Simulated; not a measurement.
# Calculated records

```json
{"subject": "Li3BrO (Pm-3m): the cell at rest", "lattice_ang": [[3.9361, 0.0, 0.0], [0.0, 3.9361, 0.0], [0.0, 0.0, 3.9361]], "atoms": [["Li", 0.5, 0.0, 0.0], ["Li", 0.0, 0.5, 0.0], ["Li", 0.0, 0.0, 0.5], ["Br", 0.5, 0.5, 0.5], ["O", 0.0, 0.0, 0.0]], "method": "DFT PBEsol, scalar-relativistic, plane waves, PAW; PAW set soft_1", "program": "unnamed code", "settings_of_one_run": "cutoff 420 eV, 8×8×8 k-mesh, fixed occupations, PAW set soft 1", "cost": "4 runs, 7.9 s in all on 4 threads of Arm Neoverse V1, shared host (the runs of this entry)", "notes": "The PAW files were made for PBE and serve the other functionals too.", "results": {"space_group_after_relaxation_within_0p01_a": "Pm-3m", "lattice_constant_a": "3.936 Å", "lattice_constant_b": "3.936 Å", "lattice_constant_c": "3.936 Å", "volume_per_atom": "12.2 Å³", "gap_on_the_k_mesh": "4.32 eV"}}
```

[Logs are printed without paths, hosts, clocks, repeated set-up lines and the standing remarks that a program may print on its own settings, such as how far it seeks lower states.]

[Hosts, paths, dates, database ids (printed as entryN), source tags and the programs' standing remarks are cut or masked in the printed files.]
